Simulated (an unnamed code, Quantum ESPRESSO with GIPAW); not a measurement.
# KAsF6: reducing one 19F shielding tensor by hand

A GIPAW calculation (PBEsol, plane-wave PAW, Quantum ESPRESSO with GIPAW in a patched development version; no macroscopic shape term) gives this shielding tensor, in ppm and Cartesian axes, for one F site of KAsF6 (atom 3; bound to AsK2; site symmetry m):

```
    197.28      -87.11      121.81
    -87.11       96.70      -70.33
    121.72      -70.28      151.33
```

The cell is the R-3m form of a database entry, atoms relaxed, static and at 0 K.

**Task.** Find the isotropic shielding, the principal values, span and skew, and the reduced anisotropy and asymmetry.

1. The isotropic value is a third of the trace: (197.28 + 96.70 + 151.33) / 3 = 148.4 ppm.

2. Line positions depend to first order on the symmetric part alone, (σ + σᵀ)/2, which here differs from the tensor by rounding at most. Less the isotropic value it is

```
     48.84      -87.11      121.76
    -87.11      -51.74      -70.31
    121.76      -70.31        2.89
```

3. For this traceless matrix D, let p = tr(D²)/6 = 9964 and q = det(D)/2 = 993919. With φ = arccos(q / p^(3/2)) / 3 = 0.73°, the eigenvalues are 2√p cos(φ + 120°·m): 199.6, -97.6 and -102.0. So σ11 = 46.4, σ22 = 50.8 and σ33 = 348.1 ppm.

4. Span Ω = σ33 − σ11 = 301.7 ppm. Skew κ = 3(σ_iso − σ22)/Ω = 0.97.

5. In the Haeberlen order, zz is the value farthest from σ_iso (348.1), yy the nearest (50.8). The reduced anisotropy is σ_zz − σ_iso = 199.6 ppm and η = (σ_yy − σ_xx)/(σ_zz − σ_iso) = 0.02.

6. From the shielding alone, a static powder pattern of a rigid site is 301.7 ppm wide, with its peak 297.2 ppm from the most shielded edge; dipolar couplings among these abundant spins would blur it.

Wall times in the study that this comes from, which may hold more runs than are used here (PBEsol, KAsF6, 8 atoms, k-mesh 3×3×3, cutoff 55 Ry), all on 4 MPI ranks of Arm Neoverse V2, shared host:

| program | run | wall time |
| --- | --- | --- |
| Quantum ESPRESSO's pw.x | SCF | 16 s |
| Quantum ESPRESSO's gipaw.x | NMR shieldings | 2.3 min |

Each time is that of one step. Some steps read the files of earlier runs, which need not all be listed here.

[Banner, clock, file and message-heading lines were taken out of the pw.x and gipaw.x logs.]

[Logs are printed without paths, hosts, clocks, repeated set-up lines and the standing remarks that a program may print on its own settings, such as how far it seeks lower states.]

[Hosts, paths, dates, database ids (printed as entryN), source tags and the programs' standing remarks are cut or masked in the printed files.]

[This study's Quantum ESPRESSO runs used a patched development version (8.0dev).]
